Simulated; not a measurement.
Entries from a set of simulations; values are calculated unless marked as measured.

```
! title: λ, α²F and ρ(T) of CmPd3 (Pm-3m)
! method: DFT PBE, scalar-relativistic, plane waves, PAW
! program: unnamed code
! settings of one run: cutoff 420 eV, 6×6×6 k-mesh, Gaussian occupations, smearing width 0.15 eV, collinear spin, 12×12×12 scattering mesh, masses initial Cm: 247.07 amu, 2×2×2 q-mesh, PAW set soft 2, starting moments 7.31 0 0 0 μB
! cost: 8 runs, 4.4 min in all on 8 threads of Intel Xeon 6975P-C (Granite Rapids), shared host (the runs of this entry)
! notes: In doubt: an open 5f shell, unless half filled, can sit in one of many states (in some of the runs), so energies may not be the lowest and differences between runs may mislead. The run is spin-polarised, with a total moment of 6.99 μB a cell (absolute 7.01). The program’s warnings: eigensolver not converged. The resistivity is not converged: the component that moves most changes by 11 % between the two finest meshes at 300 K. No spin–orbit coupling, which matters for Cm. The cell is held at the measured volume. In the run quoted no mode is imaginary at the wavevectors of the 2×2×2 mesh; [rest of the remark cut]
! run: PBE, q 2×2×2, k 6×6×6, scattering 12×12×12
! coupling constant λ: spin up: 0.116; spin down: 0.0995
! log mean phonon energy ħω_log: spin up: 11.9 meV; spin down: 11.7 meV
! states at the Fermi level: spin up: 0.591 states/eV/spin/cell; spin down: 0.544 states/eV/spin/cell
! resistivity at 300 K: 6.47 μΩ cm
! Drude plasma energy: spin up: 3.33 eV; spin down: 3.23 eV
! resistivity times mean free path: 17 × 10⁻¹⁶ Ω m²
! Hall coefficient at 300 K: 17 × 10⁻¹¹ m³/C
! change between its two finest scattering meshes: λ 33 %, resistivity at 300 K 11 %
! time of that run: 100 s
CELL_PARAMETERS angstrom
4.14700 0.00000 0.00000
0.00000 4.14700 0.00000
0.00000 0.00000 4.14700
ATOMIC_POSITIONS crystal
Cm 0.00000 0.00000 0.00000
Pd 0.00000 0.50000 0.50000
Pd 0.50000 0.00000 0.50000
Pd 0.50000 0.50000 0.00000
```

[Logs are printed without paths, hosts, clocks, repeated set-up lines and the standing remarks that a program may print on its own settings, such as how far it seeks lower states.]

[Hosts, paths, dates, database ids (printed as entryN), source tags and the programs' standing remarks are cut or masked in the printed files.]
